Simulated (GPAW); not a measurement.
# Bilayer T-MgI2: surface electronic structure, part 4 of 4

How far below the vacuum do the levels of bilayer T-MgI2 lie, and where along the normal do they sit? Spin–orbit coupling is left out of the bands unless a step names it.

GPAW 26.7.0; DFT, PBEsol, PAW datasets of GPAW, plane waves, scalar-relativistic.

So far, gap on the k-mesh (eV): step 3 (relaxation) 3.60.

The database entry behind the starting cell has ideal inner coordinates that were not refined, so it need not match the best structure at ambient conditions.

### 4. Bands by layer (continued)

The planar mean, electrostatic potential oscillates, so the rows of the table below give means over windows of 1 Å about each position, cut where the curve ends. Its maxima inside the range that stand out by 2 % of the span (Å: eV): 8.5: -0.529, 9.9: -0.563, 12.7: 5.93, 15.4: -0.563, 16.8: -0.529. Its minima: 7.6: -13.3, 9.2: -3.43, 10.9: -13.4, 14.5: -13.4, 16.1: -3.43, 17.7: -13.3.

From the valence-band maximum. Planar mean, electrostatic potential against z; means over each step:

z (Å), planar mean, electrostatic potential (eV) and a bar from the least value:
```
        0        6.4 ##############################
        1        6.4 ##############################
        2        6.4 ##############################
        3        6.4 ##############################
        4        6.4 ##############################
        5        6.4 ##############################
        6        5.6 #############################
        7       -3.6 ###########
        8       -6.8 #####
        9       -2.2 ##############
       10       -2.3 #############
       11       -9.4 
       12        3.7 #########################
       13        5.3 ############################
       14       -5.5 #######
       15       -5.4 ########
       16       -2.3 #############
       17       -3.1 ############
       18       -8.4 ##
       19        4.5 ##########################
       20        6.3 ##############################
       21        6.4 ##############################
       22        6.4 ##############################
       23        6.4 ##############################
       24        6.4 ##############################
       25        6.4 ##############################
```

The DOS has structure finer than the step of the table below, so its rows give means over 0.5 eV, whole bins alone (the curve runs from -13.2 to 6.46 eV). Peaks (eV: height): -11.14: 16.8, -2.84: 7.49, -1.84: 7.45, -1.44: 7.95, -0.64: 14.9, 4.26: 5.78, 6.16: 11.4.

The DOS by E, zero at the valence-band maximum; means over each step:

E (eV), DOS (states/eV/cell) and a bar:
```
    -12.5        0.0 
    -12.0        1.3 ###
    -11.5        7.2 ###################
    -11.0        7.5 ####################
    -10.5        0.0 
    -10.0        0.0 
     -9.5        0.0 
     -9.0        0.0 
     -8.5        0.0 
     -8.0        0.0 
     -7.5        0.0 
     -7.0        0.0 
     -6.5        0.0 
     -6.0        0.0 
     -5.5        0.0 
     -5.0        0.0 
     -4.5        0.0 
     -4.0        0.1 
     -3.5        3.6 ##########
     -3.0        6.6 #################
     -2.5        3.7 ##########
     -2.0        4.8 #############
     -1.5        6.5 #################
     -1.0        8.8 #######################
     -0.5       11.3 ##############################
      0.0        2.6 #######
      0.5        0.0 
      1.0        0.0 
      1.5        0.0 
      2.0        0.0 
      2.5        0.0 
      3.0        0.0 
      3.5        0.6 ##
      4.0        2.4 ######
      4.5        3.4 #########
      5.0        2.6 #######
      5.5        3.4 #########
      6.0        7.5 ####################
```

Electrostatic potential energy averaged over the atom's compensation charge by atom:

```
atom  electrostatic potential energy averaged over the atom's compensation charge (eV)
  I1                                                                              -141
 Mg2                                                                               -57
  I3                                                                              -141
  I4                                                                              -141
 Mg5                                                                               -57
  I6                                                                              -141
```

States with weight above 0.08 nearest the zero at K of the zone, within the window kept, -3.6 to 6.9 eV (levels that the program groups as degenerate share a row):

```csv
E (eV),"weight, total","weight, top","weight, middle"
-3.26,1.00,0.29,0.41
-3.17,1.00,0.34,0.33
-2.64,2.00,0.55,0.91
-2.45,2.00,0.70,0.60
-2.08,1.00,0.29,0.41
-1.93,1.00,0.26,0.47
-0.98,2.00,0.66,0.68
-0.64,2.00,0.58,0.84
4.21,1.00,0.34,0.32
4.69,1.00,0.38,0.24
```

States with weight above 0.08 nearest the zero at Γ of the zone, within the window kept, -3.6 to 6.9 eV (levels that the program groups as degenerate share a row):

```csv
E (eV),"weight, total","weight, top","weight, middle"
-3.32,1.00,0.31,0.38
-2.90,1.00,0.38,0.23
-1.03,1.00,0.33,0.33
-0.34,2.00,0.48,1.04
-0.31,1.00,0.30,0.40
-0.29,2.00,0.63,0.75
-0.05,2.00,0.65,0.70
0.00,2.00,0.51,0.98
3.90,1.00,0.31,0.38
4.39,1.00,0.38,0.23
```

States with weight above 0.08 nearest the zero at M of the zone, within the window kept, -3.6 to 6.9 eV (levels that the program groups as degenerate share a row):

| E (eV) | weight, total | weight, top | weight, middle |
| --- | --- | --- | --- |
| -3.07 | 1.00 | 0.32 | 0.35 |
| -2.89 | 1.00 | 0.30 | 0.39 |
| -1.63 | 1.00 | 0.30 | 0.41 |
| -1.27 | 1.00 | 0.36 | 0.28 |
| -1.27 | 1.00 | 0.26 | 0.47 |
| -1.19 | 1.00 | 0.32 | 0.35 |
| -0.77 | 1.00 | 0.28 | 0.43 |
| -0.72 | 1.00 | 0.34 | 0.33 |
| -0.55 | 1.00 | 0.30 | 0.39 |
| -0.43 | 1.00 | 0.25 | 0.50 |

The largest force component on a free atom is 0.009 eV/Å, so the atoms are at rest for these settings too.

### 5. Results

* ionisation potential: 6.40 eV
* electron affinity (Kohn–Sham): 2.80 eV

**Reading.** The valence top of bilayer T-MgI2 lies 6.40 eV below the vacuum and the lowest empty level 2.80 eV. The gap on the path is indirect, from Γ to M. The scalar-relativistic gap is 0.17 eV wider than in the crystal as given, the usual direction, since the bands that disperse along the stacking narrow in few sheets; relaxation of the sheet may add to it. The in-plane lattice is the parent's, not this functional's own, and band edges are sensitive to such strain. Spin–orbit coupling is left out, which matters for the heavy atoms here. The affinity uses the Kohn–Sham gap, which is too small, so the true affinity is lower and the true ionisation potential usually higher.

What the underlying runs cost (GPAW, PBEsol, MgI2, cutoff 420 eV), all on 4 MPI ranks of AMD EPYC 9R45 (Zen 5), shared host:

| run | atoms | k-mesh | dense mesh | wall time |
| --- | --- | --- | --- | --- |
| SCF and bands | 3 | 12×12×4 | 12×12×6 | 29 s |
| relaxation | 6 | 6×6×1 | – | 31 s |
| SCF and bands | 6 | 6×6×1 | – | 70 s |

[Logs are printed without paths, hosts, clocks, repeated set-up lines and the standing remarks that a program may print on its own settings, such as how far it seeks lower states.]

[Hosts, paths, dates, database ids (printed as entryN), source tags and the programs' standing remarks are cut or masked in the printed files.]

[Maps of the electrostatic potential energy from the unnamed code leave out the sawtooth potential of an applied field or a dipole correction, so their vacuum need not be flat; work functions include it.]
